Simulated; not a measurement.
# The substitutional impurity Re_W in Na2WO4 (Fd-3m) at charge 0

Aim: the structure, spin and electronic states of Re_W in Na2WO4 (Fd-3m) with charge 0. The model is a cell of 56 host atoms with 1 W taken out and 1 Re put in.

Program: an electronic-structure code. Level of theory: plane-wave PAW DFT, PBEsol; relaxation and single points of a defect supercell. Results are calculated unless marked as measured.

## 1. Starting point

The cell holds 56 atoms: 16 Na, 7 W, 1 Re and 32 O. Its edges and angles: a = 9.109 Å, b = 9.109 Å, c = 9.109 Å, α = 90.0°, β = 90.0°, γ = 90.0°. It derives from Na2WO4 (space group Fd-3m). Nearest the centre at fractional (0.500, 0.500, 0.500): Re24 at 0.00 Å, O53 at 1.79 Å, O42 at 1.79 Å, O47 at 1.79 Å, O52 at 1.79 Å, O25 at 3.75 Å, O31 at 3.75 Å, O26 at 3.75 Å.

Screening for the image-charge correction: ε∞ = 2.87, ε0 = 6.09, computed on the host (DFPT, PBEsol).

The cell's shortest repeat is 9.1 Å.

The total moment is held at 1 μB.

## 2. Geometry, PBEsol

Random displacements of about 0.05 Å break the site symmetry at the start, so that the relaxation can reach a distorted minimum if there is one. Forces are taken at the zone centre alone. The electron count is odd, so at least one spin is unpaired; this run locks the moment at 1 μB.

Input file q0_M1.relax/input.yaml:

```yaml
crystal:
  lattice:
    - [9.10910608, 0.0, 0.0]
    - [0.0, 9.10910608, 0.0]
    - [0.0, 0.0, 9.10910608]
  atoms:
    - { symbol: Na, position: [0.125, 0.375, 0.375] }
    - { symbol: Na, position: [0.125, 0.875, 0.875] }
    - { symbol: Na, position: [0.625, 0.375, 0.875] }
    - { symbol: Na, position: [0.625, 0.875, 0.375] }
    - { symbol: Na, position: [0.375, 0.125, 0.375] }
    - { symbol: Na, position: [0.375, 0.625, 0.875] }
    - { symbol: Na, position: [0.875, 0.125, 0.875] }
    - { symbol: Na, position: [0.875, 0.625, 0.375] }
    - { symbol: Na, position: [0.375, 0.375, 0.125] }
    - { symbol: Na, position: [0.375, 0.875, 0.625] }
    - { symbol: Na, position: [0.875, 0.375, 0.625] }
    - { symbol: Na, position: [0.875, 0.875, 0.125] }
    - { symbol: Na, position: [0.125, 0.125, 0.125] }
    - { symbol: Na, position: [0.125, 0.625, 0.625] }
    - { symbol: Na, position: [0.625, 0.125, 0.625] }
    - { symbol: Na, position: [0.625, 0.625, 0.125] }
    - { symbol: W, position: [0.25, 0.25, 0.75] }
    - { symbol: W, position: [0.25, 0.75, 0.25] }
    - { symbol: W, position: [0.75, 0.25, 0.25] }
    - { symbol: W, position: [0.75, 0.75, 0.75] }
    - { symbol: W, position: [0.0, 0.0, 0.5] }
    - { symbol: W, position: [0.0, 0.5, 0.0] }
    - { symbol: W, position: [0.5, 0.0, 0.0] }
    - { symbol: Re, position: [0.5, 0.5, 0.5], spin: 1.0 }
    - { symbol: O, position: [0.36328797, 0.13671203, 0.63671203] }
    - { symbol: O, position: [0.36328797, 0.63671203, 0.13671203] }
    - { symbol: O, position: [0.86328797, 0.13671203, 0.13671203] }
    - { symbol: O, position: [0.86328797, 0.63671203, 0.63671203] }
    - { symbol: O, position: [0.13671203, 0.36328797, 0.63671203] }
    - { symbol: O, position: [0.13671203, 0.86328797, 0.13671203] }
    - { symbol: O, position: [0.63671203, 0.36328797, 0.13671203] }
    - { symbol: O, position: [0.63671203, 0.86328797, 0.63671203] }
    - { symbol: O, position: [0.13671203, 0.13671203, 0.86328797] }
    - { symbol: O, position: [0.13671203, 0.63671203, 0.36328797] }
    - { symbol: O, position: [0.63671203, 0.13671203, 0.36328797] }
    - { symbol: O, position: [0.63671203, 0.63671203, 0.86328797] }
    - { symbol: O, position: [0.36328797, 0.36328797, 0.86328797] }
    - { symbol: O, position: [0.36328797, 0.86328797, 0.36328797] }
    - { symbol: O, position: [0.86328797, 0.36328797, 0.36328797] }
    - { symbol: O, position: [0.86328797, 0.86328797, 0.86328797] }
    - { symbol: O, position: [0.38671203, 0.11328797, 0.11328797] }
    - { symbol: O, position: [0.38671203, 0.61328797, 0.61328797] }
    - { symbol: O, position: [0.88671203, 0.11328797, 0.61328797] }
    - { symbol: O, position: [0.88671203, 0.61328797, 0.11328797] }
    - { symbol: O, position: [0.11328797, 0.38671203, 0.11328797] }
    - { symbol: O, position: [0.11328797, 0.88671203, 0.61328797] }
    - { symbol: O, position: [0.61328797, 0.38671203, 0.61328797] }
    - { symbol: O, position: [0.61328797, 0.88671203, 0.11328797] }
    - { symbol: O, position: [0.11328797, 0.11328797, 0.38671203] }
    - { symbol: O, position: [0.11328797, 0.61328797, 0.88671203] }
    - { symbol: O, position: [0.61328797, 0.11328797, 0.88671203] }
    - { symbol: O, position: [0.61328797, 0.61328797, 0.38671203] }
    - { symbol: O, position: [0.38671203, 0.38671203, 0.38671203] }
    - { symbol: O, position: [0.38671203, 0.88671203, 0.88671203] }
    - { symbol: O, position: [0.88671203, 0.38671203, 0.88671203] }
    - { symbol: O, position: [0.88671203, 0.88671203, 0.38671203] }
  host:
    repeats: [1, 1, 1]
    atoms:
      - { symbol: Na, position: [0.125, 0.375, 0.375] }
      - { symbol: Na, position: [0.125, 0.875, 0.875] }
      # ... 54 more atoms of the perfect host
basis:
  ecutwfc: 420
  xc_grid: 2
hamiltonian:
  xc: pbesol
kpoints:
  mp_grid: { grid: [1, 1, 1] }
magnetization:
  spin_polarized: true
  initial_magnetization: 1
  spin_locking: { lock_magnetization: hard }
scf:
  occupations: { method: fixed }
  max_iter: 60
output:
  forces: true
  charged_corrections:
    epsilon: 2.87
    static_epsilon: 6.09
    defect_position: [0.5, 0.5, 0.5]
relax:
  f_tol: 0.02
  max_steps: 80
  random_displacement: { amplitude: 0.05, seed: 3849 }
checkpoint:
  write: "../q0_M1.relax.run"
  compress: false
  write_wavefunctions: true
  write_every: 100000
```

The run is started by

```
dft run input.yaml --threads 4 --pin off --max-ram 6594MiB --backend cpu --events-out ev --progress --plain --runs-dir out
```

Numbers of over 12 decimals in the logs are rounded to 6 here.

The log of the run:

```text
[... repeated set-up lines and file paths are left out, and long positions are rounded to six places ...]
Engine: dft, aarch64-unknown-linux-gnu
Pseudopotentials: kind: paw
Pseudopotential: Na, paw, valence charge 9, recommended cutoff 420 eV (normal), Na.paw
Pseudopotential: W, paw, valence charge 14, recommended cutoff 420 eV (normal), W.paw
Pseudopotential: Re, paw, valence charge 15, recommended cutoff 420 eV (normal), Re.paw
Pseudopotential: O, paw, valence charge 6, recommended cutoff 420 eV (normal), O.paw
Functional definition: PBEsol
  exchange = pbesol_x
  correlation = pbesol_c
Crystal: 56 atoms, lattice volume = 755.835 Å³
Basis set: ecut = 420 eV, 14771 PW (Γ), exchange–correlation on 128×128×128 points (8 copies of the dense FFT grid, shifted against one another)
Bands: 281, of which v1, the nominal top of the filled ones, is band 225 counted from 1 (224 counted from 0)
Symmetry: 1 space group operations
k-points: 1
Non-local potential: Na, projectors of the file, l = 0: 3, l = 1: 2, l = 2: 1
Non-local potential: W, projectors of the file, l = 0: 3, l = 1: 2, l = 2: 2, l = 3: 1
Non-local potential: Re, projectors of the file, l = 0: 3, l = 1: 2, l = 2: 2, l = 3: 1
Non-local potential: O, projectors of the file, l = 0: 2, l = 1: 2, l = 2: 1
PAW form: soft (Blöchl's): semilocal exchange-correlation on the pseudo side does not see the compensation charge
PAW frozen core: Na, regenerated for the run's functional, and the local potential with it (the file was generated under x = pbe(κ = 0.804, μ = 0.219515), c = pbe(β = 0.066725))
PAW frozen core: W, regenerated for the run's functional, and the local potential with it (the file was generated under x = pbe(κ = 0.804, μ = 0.219515), c = pbe(β = 0.066725))
PAW frozen core: Re, regenerated for the run's functional, and the local potential with it (the file was generated under x = pbe(κ = 0.804, μ = 0.219515), c = pbe(β = 0.066725))
PAW frozen core: O, regenerated for the run's functional, and the local potential with it (the file was generated under x = pbe(κ = 0.804, μ = 0.219515), c = pbe(β = 0.066725))
PAW one-centre angular grid: Na, 110 points (default); XC on 64 Gauss nodes
PAW one-centre angular grid: W, 590 points (default); XC on 64 Gauss nodes
PAW one-centre angular grid: Re, 590 points (default); XC on 64 Gauss nodes
PAW one-centre angular grid: O, 110 points (default); XC on 64 Gauss nodes
Initial density: superposition of atomic densities (chi_scale 0.1, normalization cell, long waves kept (reshape's long-wave potential 0.40 eV rms))
Starting moments: Σ|m| = 1 μB on 1 of 56 sites
Initial wavefunctions: pseudopotential atomic-orbital guess
Functional: x = pbesol(κ = 0.804, μ = 0.123457), c = pbesol(β = 0.046)
SCF iter   1: F=—  HF=-124178.318875 eV  |F-HF|=—  |Δ(HF+E_count)|=         —  Δρ=5.48e-2 (↑5.48e-2 ↓5.42e-2)  dr2=1.62e2  dr2_m=2.75e-1  M=1.000 μB ∫|m|=1.050 μB  β_m=0.30  ethr=3.10e-3  ⟨swp⟩=5.0  Hψ=1572  notcnv=0  defer=106
preconditioner: auto → Resta (q_TF=auto, 2.501 Å⁻¹)  ε∞=3.8  [insulator: Δε(μ)=0.091 eV  Ē_g=13.013 eV  n_scr=202 (ndim 8)  ℏωp=21.7 eV  f_vac=0.000  ε∞_Penn≈3.8]
spin=Collinear: Resta preconditioning applied to the charge; magnetization (m = ρ↑ − ρ↓) channel mixes plain (no charge-response kernel on spin).
SCF iter   2: F=—  HF=-124145.478121 eV  |F-HF|=—  |Δ(HF+E_count)|=    3.28e1  Δρ=3.11e-2 (↑3.11e-2 ↓3.10e-2)  dr2=4.85e1  dr2_m=1.43e-1  M=1.000 μB ∫|m|=1.054 μB  β_m=0.44  ethr=3.10e-3  ⟨swp⟩=2.0  Hψ=960  notcnv=0  defer=107
SCF iter   3: F=—  HF=-124131.210464 eV  |F-HF|=—  |Δ(HF+E_count)|=    1.43e1  Δρ=1.13e-2 (↑1.13e-2 ↓1.11e-2)  dr2=5.59e0  dr2_m=2.48e-2  M=1.000 μB ∫|m|=1.060 μB  β_m=0.56  ethr=3.10e-3  ⟨swp⟩=3.0  Hψ=1512  notcnv=0  defer=108
SCF iter   4: F=—  HF=-124129.299784 eV  |F-HF|=—  |Δ(HF+E_count)|=    1.91e0  Δρ=4.97e-3 (↑4.80e-3 ↓4.97e-3)  dr2=9.66e-1  dr2_m=4.87e-3  M=1.000 μB ∫|m|=1.065 μB  β_m=0.66  ethr=1.24e-3  ⟨swp⟩=3.0  Hψ=1061  notcnv=0  defer=108
SCF iter   5: F=—  HF=-124129.134998 eV  |F-HF|=—  |Δ(HF+E_count)|=   1.65e-1  Δρ=4.85e-3 (↑4.85e-3 ↓4.01e-3)  dr2=5.80e-1  dr2_m=1.27e-2  M=1.000 μB ∫|m|=1.065 μB  β_m=0.55  ethr=2.15e-4  ⟨swp⟩=3.5  Hψ=874  notcnv=0  defer=109
SCF iter   6: F=—  HF=-124129.041766 eV  |F-HF|=—  |Δ(HF+E_count)|=   9.32e-2  Δρ=1.19e-3 (↑1.19e-3 ↓1.00e-3)  dr2=2.26e-2  dr2_m=7.98e-4  M=1.000 μB ∫|m|=1.063 μB  β_m=0.70  ethr=1.29e-4  ⟨swp⟩=3.0  Hψ=862  notcnv=0  defer=105
SCF iter   7: F=—  HF=-124129.056143 eV  |F-HF|=—  |Δ(HF+E_count)|=   1.44e-2  Δρ=1.64e-3 (↑1.64e-3 ↓7.65e-4)  dr2=2.66e-2  dr2_m=3.34e-3  M=1.000 μB ∫|m|=1.062 μB  β_m=0.70  ethr=5.04e-6  ⟨swp⟩=3.0  Hψ=900  notcnv=0  defer=109
SCF iter   8: F=—  HF=-124129.054123 eV  |F-HF|=—  |Δ(HF+E_count)|=   2.02e-3  Δρ=1.75e-4 (↑1.75e-4 ↓1.06e-4)  dr2=3.42e-4  dr2_m=3.26e-5  M=1.000 μB ∫|m|=1.062 μB  β_m=0.77  ethr=5.04e-6  ⟨swp⟩=3.0  Hψ=802  notcnv=0  defer=109
SCF iter   9: F=—  HF=-124129.056250 eV  |F-HF|=—  |Δ(HF+E_count)|=   2.13e-3  Δρ=1.03e-4 (↑1.03e-4 ↓8.80e-5)  dr2=2.32e-4  dr2_m=5.88e-6  M=1.000 μB ∫|m|=1.062 μB  β_m=0.65  ethr=7.61e-8  ⟨swp⟩=2.0  Hψ=987  notcnv=0  defer=104
SCF iter  10: F=—  HF=-124129.056231 eV  |F-HF|=—  |Δ(HF+E_count)|=   1.87e-5  Δρ=3.02e-5 (↑3.02e-5 ↓2.47e-5)  dr2=1.58e-5  dr2_m=5.45e-7  M=1.000 μB ∫|m|=1.062 μB  β_m=0.70  ethr=5.16e-8  ⟨swp⟩=2.0  Hψ=724  notcnv=0  defer=104
SCF iter  11: F=-124129.056237 eV  HF=-124129.056240 eV  |F-HF|=3.69e-6  |Δ(HF+E_count)|=   9.34e-6  Δρ=1.60e-5 (↑1.60e-5 ↓1.40e-5)  dr2=6.33e-6  dr2_m=8.28e-8  M=1.000 μB ∫|m|=1.062 μB  ethr=2.23e-9  ⟨swp⟩=3.5  Hψ=1373  notcnv=0
SCF 1 converged in 11 iterations: F = -124129.056237 eV  dr2 = 6.33e-6
  greatest PAW one-centre occupation: 1.000 electrons in one spin orbital (limit 2), on the W atom at site 22 (counted from 0), in its partial waves of l = 0
relax step   1: F+E_penalty+E_count = -124129.05623668 eV  Δ(F+E_penalty+E_count) = +0.000e0 eV  max|allowed force component| = 4.447e0 eV/Å  Δτ_max = 0.0000 Å  (11 SCF iters, dr2 threshold 1.00e-5 eV, accepted)
[... the SCF cycles and remarks between the steps are left out from here to the last step ...]
relax step   2: F+E_penalty+E_count = -124130.20105247 eV  Δ(F+E_penalty+E_count) = -1.145e0 eV  max|allowed force component| = 1.163e0 eV/Å  Δτ_max = 0.0850 Å  (7 SCF iters, dr2 threshold 1.00e-4 eV, accepted)
relax step   3: F+E_penalty+E_count = -124130.18087846 eV  Δ(F+E_penalty+E_count) = +2.017e-2 eV  max|allowed force component| = 1.586e0 eV/Å  Δτ_max = 0.2000 Å  (7 SCF iters, dr2 threshold 8.45e-5 eV, rejected (line search))
relax step   4: F+E_penalty+E_count = -124130.35733575 eV  Δ(F+E_penalty+E_count) = -1.563e-1 eV  max|allowed force component| = 8.591e-2 eV/Å  Δτ_max = 0.0744 Å  (10 SCF iters, accepted)
relax step   5: F+E_penalty+E_count = -124130.36102192 eV  Δ(F+E_penalty+E_count) = -3.686e-3 eV  max|allowed force component| = 4.452e-2 eV/Å  Δτ_max = 0.0223 Å  (7 SCF iters, dr2 threshold 4.61e-7 eV, accepted)
SCF iter   1: F=—  HF=-124130.359856 eV  |F-HF|=—  |Δ(HF+E_count)|=         —  Δρ=2.13e-4 (↑2.13e-4 ↓2.08e-4)  dr2=8.04e-4  dr2_m=6.47e-6  M=1.000 μB ∫|m|=1.052 μB  β_m=0.30  ethr=1.78e-6  ⟨swp⟩=4.5  Hψ=1007  notcnv=0  defer=109
SCF iter   2: F=—  HF=-124130.359729 eV  |F-HF|=—  |Δ(HF+E_count)|=   1.28e-4  Δρ=1.52e-4 (↑1.52e-4 ↓1.48e-4)  dr2=3.68e-4  dr2_m=3.52e-6  M=1.000 μB ∫|m|=1.052 μB  β_m=0.59  ethr=1.79e-7  ⟨swp⟩=1.0  Hψ=600  notcnv=0  defer=99
SCF iter   3: F=—  HF=-124130.359628 eV  |F-HF|=—  |Δ(HF+E_count)|=   1.00e-4  Δρ=6.64e-5 (↑6.64e-5 ↓6.56e-5)  dr2=1.32e-4  dr2_m=2.88e-7  M=1.000 μB ∫|m|=1.052 μB  β_m=0.51  ethr=8.19e-8  ⟨swp⟩=2.0  Hψ=819  notcnv=0  defer=96
SCF iter   4: F=—  HF=-124130.359592 eV  |F-HF|=—  |Δ(HF+E_count)|=   3.68e-5  Δρ=1.12e-5 (↑1.12e-5 ↓1.07e-5)  dr2=2.27e-6  dr2_m=3.18e-8  M=1.000 μB ∫|m|=1.052 μB  β_m=0.66  ethr=2.93e-8  ⟨swp⟩=2.0  Hψ=686  notcnv=0  defer=96
SCF iter   5: F=—  HF=-124130.361517 eV  |F-HF|=—  |Δ(HF+E_count)|=   1.93e-3  Δρ=7.28e-6 (↑7.28e-6 ↓7.05e-6)  dr2=1.36e-6  dr2_m=2.62e-9  M=1.000 μB ∫|m|=1.052 μB  β_m=0.64  ethr=5.05e-10  ⟨swp⟩=2.0  Hψ=777  notcnv=0  defer=96
SCF iter   6: F=—  HF=-124130.361518 eV  |F-HF|=—  |Δ(HF+E_count)|=   3.25e-8  Δρ=2.04e-6 (↑2.02e-6 ↓2.04e-6)  dr2=1.16e-7  dr2_m=2.69e-10  M=1.000 μB ∫|m|=1.052 μB  β_m=0.64  ethr=3.03e-10  ⟨swp⟩=2.0  Hψ=723  notcnv=0  defer=96
SCF iter   7: F=-124130.361518 eV  HF=-124130.361518 eV  |F-HF|=4.66e-10  |Δ(HF+E_count)|=   2.23e-8  Δρ=6.74e-7 (↑6.73e-7 ↓6.74e-7)  dr2=1.37e-8  dr2_m=3.92e-11  M=1.000 μB ∫|m|=1.052 μB  ethr=2.23e-11  ⟨swp⟩=3.0  Hψ=1301  notcnv=0
SCF 6 converged in 7 iterations: F = -124130.361518 eV  dr2 = 1.37e-8
relax step   6: F+E_penalty+E_count = -124130.36151755 eV  Δ(F+E_penalty+E_count) = -4.956e-4 eV  max|allowed force component| = 2.793e-3 eV/Å  Δτ_max = 0.0052 Å  (7 SCF iters, accepted)
NSCF: frozen V_eff on 1 k-points
the band table was solved once a step of the walk had ended and its energy, with any forces and stress, was formed, with the checks that follow a solve (2191 applications of the Hamiltonian). They found nothing against the state; [...]
SCF converged after 7 iterations
Stability checked in part: among states of this total moment the steps that led to this state did not find it unstable. No probe was made; neither looks for a lower state of another moment (fixed_total_moment; see scf.lower_state_search)
Magnetization: 1.0000 μB (225.0000 up, 224.0000 down)
Absolute magnetization: 1.0563 μB (∫|ρ↑−ρ↓|, with the PAW one-centre terms)
Spin contamination: 0.0012 ħ² per cell (⟨S²⟩ above its minimum at these occupations)
Per-site moments (μB) at R_I (Å): [(0.000437877, 0.979847), (4.984568480000755e-5, 0.982710), (0.000343266, 0.972018), [... 53 left out ...]
Free energy (F): -124130.361518 eV
Harris-Foulkes:  -124130.361518 eV  (|F-HF|=4.66e-10)
Internal energy: -124130.361518 eV  (E = F + TS)
E sigma→0 (E₀):  -124130.361518 eV
Fermi energy:    8.145307 (↑ 8.145307, ↓ 4.391197) eV
--- Per-component energies (eV) ---
  E_band       = -5842.867119
  E_kinetic    = 11185.192695
  E_local      = -40518.473512  (includes V_loc(G=0)·N_el)
  E_nonlocal   = 3469.190504
  E_hartree    = 14271.982901
  E_xc         = -5185.787458
  E_vxc        = -5734.292110  (∫ρ·V_xc dr)
  E_paw        = -76505.852861  (= ΣΔE_a)
  E_vpaw       = -2788.530465  (= ΣTr[D̂ρ^β])
  E_aug_tail   = 0.079204  (compensation charges beyond the density's cutoff)
  E_ewald      = -30850.483111
  E_core_change = 3.790120  (= ΣΔE_core)
  E_smearing   = -0.000000  (= −TS)
  E_closure    = -0.000000  (closes the sum)
  Σ components = -124130.361518   (vs F -124130.361518, Δ=0.00e0)
--- Forces (eV/Å), atoms counted from 1 ---
  atom   1  Na     0.00039540     0.00031109    -0.00018128
  atom   2  Na     0.00011218    -0.00063077    -0.00025044
  [... 21 atoms left out ...]
  atom  24  Re    -0.00034600     0.00194238     0.00078343
  [... 1 atom left out ...]
  atom  26  O     -0.00062000     0.00056996    -0.00129641
  [... 4 atoms left out ...]
  atom  31  O      0.00132795    -0.00070441    -0.00215438
  [... 4 atoms left out ...]
  atom  36  O      0.00013818     0.00202499     0.00110099
  atom  37  O      0.00027663    -0.00133292    -0.00069879
  [... 1 atom left out ...]
  atom  39  O     -0.00024655     0.00038586     0.00017237
  [... 2 atoms left out ...]
  atom  42  O      0.00136018    -0.00279340     0.00259645
  [... 4 atoms left out ...]
  atom  47  O     -0.00175179     0.00226500     0.00268257
  [... 4 atoms left out ...]
  atom  52  O     -0.00157568    -0.00086640    -0.00208211
  atom  53  O      0.00027168     0.00176903    -0.00030032
  [... 3 atoms left out ...]
  max |Σ_I F_I| component: 7.81e-5 eV/Å
--- Band table (eV) ---
  k-point 0 ↑: bands = ["-75.0574", "-68.4771", "-68.4765", "-68.4729", [... 273 left out ...] "14.4233", "14.4261", "14.4264", "14.4640"]
  k-point 0 ↓: bands = ["-74.7550", "-68.4766", "-68.4760", "-68.4721", [... 273 left out ...] "14.4299", "14.4322", "14.4337", "14.4672"]
--- Relaxed structure (6 steps of the walk, 5 accepted, 0 SCFs on fresh bases) ---
  F+E_penalty+E_count = -124130.36151755 eV   max|allowed force component| = 2.793e-3 eV/Å
  atoms:
    - { symbol: Na, position: [0.127300, 0.375034, 0.374996] }
    - { symbol: Na, position: [0.125673, 0.875334, 0.875249] }
    [... 21 atoms left out ...]
    - { symbol: Re, position: [0.500563, 0.500107, 0.500035] }
    [... 1 atom left out ...]
    - { symbol: O, position: [0.362887, 0.637044, 0.135740] }
    [... 4 atoms left out ...]
    - { symbol: O, position: [0.638167, 0.363236, 0.135784] }
    [... 4 atoms left out ...]
    - { symbol: O, position: [0.638182, 0.637014, 0.864436] }
    - { symbol: O, position: [0.362838, 0.363304, 0.864470] }
    [... 1 atom left out ...]
    - { symbol: O, position: [0.861967, 0.364883, 0.364865] }
    [... 2 atoms left out ...]
    - { symbol: O, position: [0.401168, 0.619561, 0.619388] }
    [... 4 atoms left out ...]
    - { symbol: O, position: [0.599956, 0.380679, 0.619411] }
    [... 4 atoms left out ...]
    - { symbol: O, position: [0.599990, 0.619548, 0.380695] }
    - { symbol: O, position: [0.401191, 0.380693, 0.380630] }
    [... 3 atoms left out ...]
```

Elapsed: 48 s, on 4 threads of Arm Neoverse V2, shared host; peak memory 1.5 GiB.

Step by step:

| step | energy less that of the first step (eV) | largest force component (eV/Å) |
| --- | --- | --- |
| 1 | 0.0000 | 4.4468 |
| 2 | -1.1448 | 1.1625 |
| 3 | -1.1246 | 1.5861 |
| 4 | -1.3011 | 0.0859 |
| 5 | -1.3048 | 0.0445 |
| 6 | -1.3053 | 0.0028 |

Relaxation step 3 was tried and not accepted.

The atoms that moved most (Å, from the sites as typed, ahead of the random displacement, the mean shift of all atoms taken out):

```csv
atom,dx,dy,dz,length
O53,0.127,-0.056,-0.056,0.150
O42,0.127,0.056,0.055,0.149
O47,-0.126,-0.056,0.055,0.149
O52,-0.126,0.056,-0.055,0.148
O28,-0.017,-0.013,-0.014,0.026
O29,0.017,0.014,-0.014,0.026
O39,-0.017,0.013,0.014,0.025
O34,0.017,-0.014,0.013,0.025
```

The largest force component ends at 0.0028 eV/Å, within the tolerance of 0.02 eV/Å. The energy fell by 1.31 eV, counted from the randomly displaced start.

Neighbours of Re24 at the end:

```
atom  distance (Å)
 O53         1.785
 O47         1.785
 O42         1.785
 O52         1.785
 O28         3.724
 O39         3.724
 O29         3.725
 O34         3.725
 O31         3.760
 O25         3.760
 O26         3.760
 O35         3.761
 O38         3.761
 O36         3.761
 O37         3.761
 O32         3.761
```

[end of part 1 of 2]

[Logs are printed without paths, hosts, clocks, repeated set-up lines and the standing remarks that a program may print on its own settings, such as how far it seeks lower states.]

[Hosts, paths, dates, database ids (printed as entryN), source tags and the programs' standing remarks are cut or masked in the printed files.]

[A defect's name tells the site on which it was built; relaxed atoms can leave that site.]

[For some hosts the program warned that the k-mesh of the response run may be too coarse for force constants and the static dielectric constant; such warnings are not shown here.]
